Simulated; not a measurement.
## CdTe (F-43m): the host for defect calculations

Before any defect goes in: CdTe (F-43m) at rest, and how it screens a charge.

Main program and level: unnamed code; plane-wave PAW DFT, r2SCAN; relaxation of the host's cell and atoms; PAW set soft_1, in the first sound run; inputs show where later runs differ.

In doubt: the program warns that the response may not be converged on this k-mesh (step 3), which bears on the force constants and all frequencies.

### 1. Starting point

The structure is cubic, space group F-43m (No. 216). Conventional cell: a = 6.500 Å, b = 6.500 Å, c = 6.500 Å, α = 90.00°, β = 90.00°, γ = 90.00°. Nearest to Cd lie 4 Te at 2.81 Å. Nearest to Te lie 4 Cd at 2.81 Å. Farther neighbours and most contacts between anions are not listed.

### 2. Host cell relaxation

Cell and atoms are relaxed together, until forces and stress fall under their thresholds.

File cell/input.yaml:

```yaml
crystal:
  lattice:
    - [0.0, 3.25, 3.25]
    - [3.25, 0.0, 3.25]
    - [3.25, 3.25, 0.0]
  atoms:
    - { symbol: Cd, position: [0.0, 0.0, 0.0] }
    - { symbol: Te, position: [0.25, 0.25, 0.25] }
basis:
  ecutwfc: 500
  xc_grid: 2
hamiltonian:
  xc: r2scan
  pseudopotentials: { kind: paw, paw: { folder: soft_1 } }
kpoints:
  mp_grid: { grid: [7, 7, 7] }
scf:
  occupations: { method: fixed }
  max_iter: 100
relax:
  f_tol: 0.005
  max_steps: 60
  cell: {}
output:
  forces: true
  stress: true
checkpoint:
  write: "../cell.run"
  compress: false
  write_wavefunctions: false
  write_every: 100000
```

On the command line:

```bash
$ dft run input.yaml --threads 32 --pin off --max-ram 56524MiB --backend cuda --events-out ev --progress --plain --runs-dir out --max-vram 78GiB
```

Numbers of over 12 decimals in the logs are rounded to 6 here.

What it wrote:

```text
Engine: dft, aarch64-unknown-linux-gnu
[...]
Pseudopotential: Cd, paw, valence charge 20, recommended cutoff 500 eV (meta_gga), soft_1/Cd.paw
Pseudopotential: Te, paw, valence charge 16, recommended cutoff 500 eV (meta_gga), soft_1/Te.paw
Functional definition: r2SCAN
[...]
Crystal: 2 atoms, lattice volume = 68.656 Å³
Basis set: ecut = 500 eV, 1807 PW (Γ), exchange–correlation on 72×72×72 points (8 copies of the dense FFT grid, shifted against one another)
Bands: 22, of which v1, the nominal top of the filled ones, is band 18 counted from 1 (17 counted from 0)
[...]
Space group: F-43m (ITA 216), of the structure as read, at distance tolerance 4.1e-5 Å
k-points: 20 of 343 (time reversal used)
[...]
Functional: x = r2scan, c = r2scan; τ floored in thin density (d = 2e-4 eV/Å³)
[...]
SCF 4 converged in 6 iterations: F = -15264.285530 eV  dr2 = 2.19e-12
relax step   4: F+E_penalty+E_count = -15264.28552950 eV  Δ(F+E_penalty+E_count) = -5.630e-4 eV  max|allowed force component| = 6.361e-17 eV/Å  Δτ_max = 0.0000 Å  P = -0.025 GPa  Ω = 70.577 Å³  stress [...]
basis re-selected at this cell: Δ(F+E_penalty+E_count) = -5.630e-4 eV, ΔP = +0.003 GPa vs the last step (what re-selecting the basis moved, of the pressure what is left beyond the Pulay correction tha [...]
SCF converged after 6 iterations
Free energy (F): -15264.285530 eV
[...]
Fermi energy:    6.697247 eV
--- Per-component energies (eV) ---
[...]
--- Forces (eV/Å), atoms counted from 1 ---
[...]
--- Stress (GPa, compression-positive) ---
       -0.024978      -0.000000      -0.000000
       -0.000000      -0.024978       0.000000
        0.000000       0.000000      -0.024978
  P = ⅓ Tr σ = -0.0250 GPa (-0.250 kbar)
--- Band table (eV; the first three rows and the last of 20) ---
[...]
--- Relaxed structure (3 steps of the walk, 3 accepted, 1 SCFs on fresh bases) ---
[...]
```

The job ended after 2 s (1 × NVIDIA GB200 with 32 threads of Arm Neoverse V2, shared host; peak memory 1 GiB; 6.9 s of CPU time).

Step by step:

```tsv
step	energy less that of the first step (eV)	largest force component (eV/Å)	pressure (GPa)	volume (Å³)
1	0.0000	0.0000	1.16	68.66
2	-0.0040	0.0000	-0.55	71.52
3	-0.0060	0.0000	-0.03	70.58
4*	-0.0066	0.0000	-0.02	70.58
```

Relaxation steps marked * repeat the geometry before them on a plane-wave basis chosen anew for their cell, so energy and pressure can jump there.

```tsv
conventional cell, symmetrised	before	after	change
a (Å)	6.500	6.560	+0.9 %
b (Å)	6.500	6.560	+0.9 %
c (Å)	6.500	6.560	+0.9 %
volume (Å³/atom)	34.33	35.29	+2.8 %
```

Final coordinates:

```xyz
2
Lattice="0.0000 3.2800 3.2800 3.2800 0.0000 3.2800 3.2800 3.2800 0.0000" Properties=species:S:1:pos:R:3 pbc="T T T"
Cd    0.0000    0.0000    0.0000
Te    1.6400    1.6400    1.6400
```

This step gave:

| Item | Value |
| --- | --- |
| pressure | -0.02498 GPa |

The relaxation ends with a pressure of -0.02 GPa.

### 3. Dielectric tensors of the host

The response to a uniform electric field gives the electronic dielectric tensor.

This step: plane-wave PAW DFPT, PBEsol; dielectric tensors, Born charges and zone-centre modes of the host; PAW set soft_1.

File eps/input.yaml:

```yaml
crystal:
  lattice:
    - [0.0, 3.2800245574, 3.2800245574]
    - [3.2800245574, 0.0, 3.2800245574]
    - [3.2800245574, 3.2800245574, 0.0]
  atoms:
    - { symbol: Cd, position: [0.0, 0.0, 0.0] }
    - { symbol: Te, position: [0.25, 0.25, 0.25] }
basis:
  ecutwfc: 420
hamiltonian:
  xc: pbesol
  pseudopotentials: { kind: paw, paw: { folder: soft_1 }, xc_functional: pbe }
kpoints:
  mp_grid: { grid: [6, 6, 6] }
scf:
  occupations: { method: fixed }
  max_iter: 100
phonons:
  method: dfpt
  dielectric: true
  rigid_motions: translations
```

What it wrote:

```text
[...]
Crystal: 2 atoms, lattice volume = 70.577 Å³
Basis set: ecut = 420 eV, 1411 PW (Γ), exchange–correlation on 64×64×64 points (8 copies of the dense FFT grid, shifted against one another)
Bands: 22, of which v1, the nominal top of the filled ones, is band 18 counted from 1 (17 counted from 0)
[...]
k-points: 46 of 216 (irreducible under 4 space group operations, time reversal used)
[...]
SCF iter   1: F=—  HF=-15086.524983 eV  |F-HF|=—  |Δ(HF+E_count)|=         —  Δρ=1.98e-2  dr2=2.00e-1  ethr=3.10e-3  ⟨swp⟩=4.7  Hψ=3972  notcnv=0  defer=88
[...]
k-points: 60
[...]
SCF iter   4: F=—  HF=-15086.481522 eV  |F-HF|=—  |Δ(HF+E_count)|=   3.72e-7  Δρ=1.45e-5  dr2=1.04e-7  ethr=2.40e-9
SCF iter   5: F=-15086.481522 eV  HF=-15086.481522 eV  |F-HF|=1.72e-9  |Δ(HF+E_count)|=   1.96e-9  Δρ=2.30e-6  dr2=2.07e-9  ethr=2.89e-10
SCF 1 converged in 5 iterations: F = -15086.481522 eV  dr2 = 2.07e-9
[...]
WARN: field response: ε∞ stands inside a basis, on 8×8×8 points; the force constants stand on the 6×6×6 k-mesh, whose period is 9.07 times the interband length at k = (0.0000, 0.0000, 0.0000), direct  [...]
SCF converged after 8 iterations
Free energy (F): -15086.483338 eV
[...]
Fermi energy:    6.811539 eV
[...]
--- Band table (eV; the first three rows and the last of 46) ---
[...]
--- Phonons (Γ-DFPT): 2 representative perturbations + reference, on 46 of 216 k-points (Σ response iterations 12) ---
  k mesh reduced under 4 symmetry operations, with k and −k counted as one. Each operation leaves every solved perturbation unchanged. A smaller set is not considered because the run solves the response to a homogeneous field
  ASR residual: 3.989e-4 → 0.000e0 eV/Å²; symmetrization residual: 5.043e-7 eV/Å²
  ASR residual per site (eV/Å²): 1.86e-5 3.99e-4
  Γ frequencies (cm⁻¹): 0.00 0.00 0.00 132.87 132.87 132.87
  ε∞ (high-frequency dielectric tensor):
        9.280687     0.000000     0.000000
        0.000000     9.280687     0.000000
        0.000000     0.000000     9.280687
  ε⁰ (static dielectric tensor: ions relaxed, cell fixed):
       12.625427    -0.000000     0.000000
       -0.000000    12.625427     0.000000
        0.000000     0.000000    12.625427
  ε⁰ − ε∞ (ionic part):
        3.344739    -0.000000    -0.000000
       -0.000000     3.344739     0.000000
       -0.000000     0.000000     3.344739
  softest optical mode at Γ: 132.87 cm⁻¹; the repairs (sum rule, projections) moved no ω² at Γ by more than (0.93 cm⁻¹)²
  Born effective charges Z* (e; rows j = field, columns β = displacement):
    site 0:
         2.24982   -0.00000   -0.00000
        -0.00000    2.24982    0.00000
         0.00000    0.00000    2.24982
    site 1:
        -2.24982    0.00000    0.00000
         0.00000   -2.24982   -0.00000
        -0.00000   -0.00000   -2.24982
  Z* charge neutrality: 1.213e-3 e pre-enforcement
  solved inside a basis spanned on kpoints, on 8×8×8 k-points transformed towards the longest dipole: ε∞ is read to err by 2.8e-2, Z* by 2.2e-2 e (field_mesh: kpoints solves on kpoints); Z* is corrected for what the basis lacks
  optical modes at Γ without the LO–TO term, one row a degenerate level:
      ω (cm⁻¹)  modes    IR ((D/Å)²/amu)
        132.87      3             5.8620
  optical modes at Γ + LO–TO along q̂ = [1.0000, 0.0000, 0.0000]:
      ω (cm⁻¹)  modes    IR ((D/Å)²/amu)
        132.87      2             3.9080
        154.98      1             1.9540
  optical modes at Γ + LO–TO along q̂ = [0.0000, 1.0000, 0.0000]:
      ω (cm⁻¹)  modes    IR ((D/Å)²/amu)
        132.87      2             3.9080
        154.98      1             1.9540
  optical modes at Γ + LO–TO along q̂ = [0.0000, 0.0000, 1.0000]:
      ω (cm⁻¹)  modes    IR ((D/Å)²/amu)
        132.87      2             3.9080
        154.98      1             1.9540
[...]
```

It took 6 s on 1 × NVIDIA GB200 with 32 threads; peak memory 1.7 GiB.

Electronic dielectric tensor:

```
9.28 0.00 0.00
0.00 9.28 0.00
0.00 0.00 9.28
```

Static dielectric tensor:

```
12.63  0.00  0.00
 0.00 12.63  0.00
 0.00  0.00 12.63
```

The electronic dielectric tensor is isotropic, 9.28. The static dielectric tensor is isotropic, 12.63.

### 4. Primitive cell on a dense mesh

A dense mesh gives the host's converged energy, against which the supercell's sampling is tested.

This step: plane-wave PAW DFT, r2SCAN; single point of the host's primitive cell on a dense mesh; PAW set soft_1.

File dense/input.yaml:

```yaml
crystal:
  lattice:
    - [0.0, 3.2800245574, 3.2800245574]
    - [3.2800245574, 0.0, 3.2800245574]
    - [3.2800245574, 3.2800245574, 0.0]
  atoms:
    - { symbol: Cd, position: [0.0, 0.0, 0.0] }
    - { symbol: Te, position: [0.25, 0.25, 0.25] }
basis:
  ecutwfc: 500
  xc_grid: 2
hamiltonian:
  xc: r2scan
  pseudopotentials: { kind: paw, paw: { folder: soft_1 } }
kpoints:
  mp_grid: { grid: [7, 7, 7] }
scf:
  occupations: { method: fermi_dirac, width: 0.01 }
  max_iter: 80
```

What it wrote:

```text
[...]
Crystal: 2 atoms, lattice volume = 70.577 Å³
Basis set: ecut = 500 eV, 1807 PW (Γ), exchange–correlation on 72×72×72 points (8 copies of the dense FFT grid, shifted against one another)
Bands: 22, of which v1, the nominal top of the filled ones, is band 18 counted from 1 (17 counted from 0)
[...]
k-points: 20 of 343 (time reversal used)
[...]
SCF iter   2: F=—  HF=-15264.261532 eV  |F-HF|=—  |Δ(HF+E_count)|=   5.11e-2  Δρ=9.93e-3  dr2=4.96e-2  dr2_τ=4.57e-3  ethr=6.84e-4  ⟨swp⟩=4.0  Hψ=960  notcnv=0
[...]
SCF iter   6: F=—  HF=-15264.285529 eV  |F-HF|=—  |Δ(HF+E_count)|=   6.17e-7  Δρ=2.74e-5  dr2=1.98e-7  dr2_τ=2.59e-8  ethr=1.86e-8  ⟨swp⟩=2.0  Hψ=720  notcnv=0
SCF iter   7: F=-15264.285529 eV  HF=-15264.285529 eV  |F-HF|=2.55e-10  |Δ(HF+E_count)|=   1.77e-7  Δρ=4.22e-6  dr2=8.86e-9  dr2_τ=1.54e-9  ethr=2.78e-10  ⟨swp⟩=3.0  Hψ=1048  notcnv=0
SCF 1 converged in 7 iterations: F = -15264.285529 eV  dr2 = 8.86e-9
[...]
SCF converged after 7 iterations
Free energy (F): -15264.285529 eV
[...]
Fermi energy:    7.281205 eV
[...]
```

The job ended after 0.95 s (1 × NVIDIA GB200 with 32 threads; peak memory 1.1 GiB; 2 s of CPU time).

In the SCF lines HF is the Harris–Foulkes energy and dr2 the Hartree energy of the density residual, in eV; the loop may stop once dr2 is under the threshold and the program's other checks hold. Hψ counts applications of the Hamiltonian.

### 5. Self-consistent run

This step: plane-wave PAW DFT, r2SCAN; single point of the defect-free supercell, a test of its k-points; PAW set soft_1.

System of this step: CdTe (F-43m). The cell holds 54 atoms: 27 Cd and 27 Te. Its edges and angles: a = 13.916 Å, b = 13.916 Å, c = 13.916 Å, α = 60.0°, β = 60.0°, γ = 60.0°.

File pristine.sampling/input.yaml:

```yaml
crystal:
  lattice:
    - [0.0, 9.8400736723, 9.8400736723]
    - [9.8400736723, 0.0, 9.8400736723]
    - [9.8400736723, 9.8400736723, 0.0]
  atoms:
    - { symbol: Cd, position: [0.0, 0.0, 0.0] }
    - { symbol: Te, position: [0.0833333333, 0.0833333333, 0.0833333333] }
    - { symbol: Cd, position: [0.0, 0.0, 0.3333333333] }
    - { symbol: Te, position: [0.0833333333, 0.0833333333, 0.4166666667] }
    - { symbol: Cd, position: [0.0, 0.0, 0.6666666667] }
    - { symbol: Te, position: [0.0833333333, 0.0833333333, 0.75] }
    - { symbol: Cd, position: [0.0, 0.3333333333, 0.0] }
    - { symbol: Te, position: [0.0833333333, 0.4166666667, 0.0833333333] }
    - { symbol: Cd, position: [0.0, 0.3333333333, 0.3333333333] }
    - { symbol: Te, position: [0.0833333333, 0.4166666667, 0.4166666667] }
    - { symbol: Cd, position: [0.0, 0.3333333333, 0.6666666667] }
    - { symbol: Te, position: [0.0833333333, 0.4166666667, 0.75] }
    - { symbol: Cd, position: [0.0, 0.6666666667, 0.0] }
    - { symbol: Te, position: [0.0833333333, 0.75, 0.0833333333] }
    - { symbol: Cd, position: [0.0, 0.6666666667, 0.3333333333] }
    - { symbol: Te, position: [0.0833333333, 0.75, 0.4166666667] }
    - { symbol: Cd, position: [0.0, 0.6666666667, 0.6666666667] }
    - { symbol: Te, position: [0.0833333333, 0.75, 0.75] }
    - { symbol: Cd, position: [0.3333333333, 0.0, 0.0] }
    - { symbol: Te, position: [0.4166666667, 0.0833333333, 0.0833333333] }
    - { symbol: Cd, position: [0.3333333333, 0.0, 0.3333333333] }
    - { symbol: Te, position: [0.4166666667, 0.0833333333, 0.4166666667] }
    - { symbol: Cd, position: [0.3333333333, 0.0, 0.6666666667] }
    - { symbol: Te, position: [0.4166666667, 0.0833333333, 0.75] }
    - { symbol: Cd, position: [0.3333333333, 0.3333333333, 0.0] }
    - { symbol: Te, position: [0.4166666667, 0.4166666667, 0.0833333333] }
    - { symbol: Cd, position: [0.3333333333, 0.3333333333, 0.3333333333] }
    - { symbol: Te, position: [0.4166666667, 0.4166666667, 0.4166666667] }
    - { symbol: Cd, position: [0.3333333333, 0.3333333333, 0.6666666667] }
    - { symbol: Te, position: [0.4166666667, 0.4166666667, 0.75] }
    - { symbol: Cd, position: [0.3333333333, 0.6666666667, 0.0] }
    - { symbol: Te, position: [0.4166666667, 0.75, 0.0833333333] }
    - { symbol: Cd, position: [0.3333333333, 0.6666666667, 0.3333333333] }
    - { symbol: Te, position: [0.4166666667, 0.75, 0.4166666667] }
    - { symbol: Cd, position: [0.3333333333, 0.6666666667, 0.6666666667] }
    - { symbol: Te, position: [0.4166666667, 0.75, 0.75] }
    - { symbol: Cd, position: [0.6666666667, 0.0, 0.0] }
    - { symbol: Te, position: [0.75, 0.0833333333, 0.0833333333] }
    - { symbol: Cd, position: [0.6666666667, 0.0, 0.3333333333] }
    - { symbol: Te, position: [0.75, 0.0833333333, 0.4166666667] }
    - { symbol: Cd, position: [0.6666666667, 0.0, 0.6666666667] }
    - { symbol: Te, position: [0.75, 0.0833333333, 0.75] }
    - { symbol: Cd, position: [0.6666666667, 0.3333333333, 0.0] }
    - { symbol: Te, position: [0.75, 0.4166666667, 0.0833333333] }
    - { symbol: Cd, position: [0.6666666667, 0.3333333333, 0.3333333333] }
    - { symbol: Te, position: [0.75, 0.4166666667, 0.4166666667] }
    - { symbol: Cd, position: [0.6666666667, 0.3333333333, 0.6666666667] }
    - { symbol: Te, position: [0.75, 0.4166666667, 0.75] }
    - { symbol: Cd, position: [0.6666666667, 0.6666666667, 0.0] }
    - { symbol: Te, position: [0.75, 0.75, 0.0833333333] }
    - { symbol: Cd, position: [0.6666666667, 0.6666666667, 0.3333333333] }
    - { symbol: Te, position: [0.75, 0.75, 0.4166666667] }
    - { symbol: Cd, position: [0.6666666667, 0.6666666667, 0.6666666667] }
    - { symbol: Te, position: [0.75, 0.75, 0.75] }
basis:
  ecutwfc: 500
  xc_grid: 2
hamiltonian:
  xc: r2scan
  pseudopotentials: { kind: paw, paw: { folder: soft_1 } }
kpoints:
  mp_grid: { grid: [1, 1, 1], shift: [0.25, 0.25, 0.25] }
scf:
  occupations: { method: fermi_dirac, width: 0.01 }
  max_iter: 80
```

What it wrote:

```text
[...]
Crystal: 54 atoms, lattice volume = 1905.571 Å³
Basis set: ecut = 500 eV, 48359 PW (Γ), exchange–correlation on 216×216×216 points (8 copies of the dense FFT grid, shifted against one another)
Bands: 540, of which v1, the nominal top of the filled ones, is band 486 counted from 1 (485 counted from 0)
[...]
k-points: 1
[...]
SCF iter   2: F=—  HF=-412132.091231 eV  |F-HF|=—  |Δ(HF+E_count)|=    1.23e0  Δρ=1.19e-2  dr2=1.87e0  dr2_τ=1.44e-1  ethr=7.00e-4  ⟨swp⟩=3.0  Hψ=863  notcnv=0
[...]
SCF iter   7: F=—  HF=-412133.077476 eV  |F-HF|=—  |Δ(HF+E_count)|=   1.22e-2  Δρ=1.64e-5  dr2=6.70e-6  dr2_τ=1.07e-7  ethr=1.10e-8  ⟨swp⟩=2.0  Hψ=783  notcnv=0
SCF iter   8: F=-412133.077484 eV  HF=-412133.077483 eV  |F-HF|=2.56e-7  |Δ(HF+E_count)|=   7.74e-6  Δρ=2.93e-6  dr2=1.98e-7  dr2_τ=3.62e-9  ethr=1.03e-10  ⟨swp⟩=3.0  Hψ=1111  notcnv=0
SCF 1 converged in 8 iterations: F = -412133.077484 eV  dr2 = 1.98e-7
[...]
SCF converged after 8 iterations
Free energy (F): -412133.077484 eV
[...]
Fermi energy:    7.522219 eV
[...]
```

The job ended after 2 s (1 × NVIDIA GB200 with 32 threads; peak memory 1.7 GiB).

Numbers from this step:

| Property | Result |
| --- | --- |
| energy over dense mesh | 0.04874 eV/atom |

### 6. Results

- primitive cell vectors, lengths: 4.639, 4.639, 4.639 Å
- electronic dielectric constant: 9.28
- static dielectric constant: 12.63
- gap on the k-mesh of the response run (PBEsol): 0.55 eV
- energy an atom at one point at (¼, ¼, ¼) less that on the dense mesh: 0.049 eV

**Reading.** Step 2: The cell grew by 2.8 % in volume. The k-mesh can miss the band edges, so this gap is an upper bound at this level. All at zero temperature.

[Logs are printed without paths, hosts, clocks, repeated set-up lines and the standing remarks that a program may print on its own settings, such as how far it seeks lower states.]

[Hosts, paths, dates, database ids (printed as entryN), source tags and the programs' standing remarks are cut or masked in the printed files.]

[Runs of the host that timed out are not shown.]

[For some hosts the program warned that the k-mesh of the response run may be too coarse for force constants and the static dielectric constant; such warnings are not always shown.]
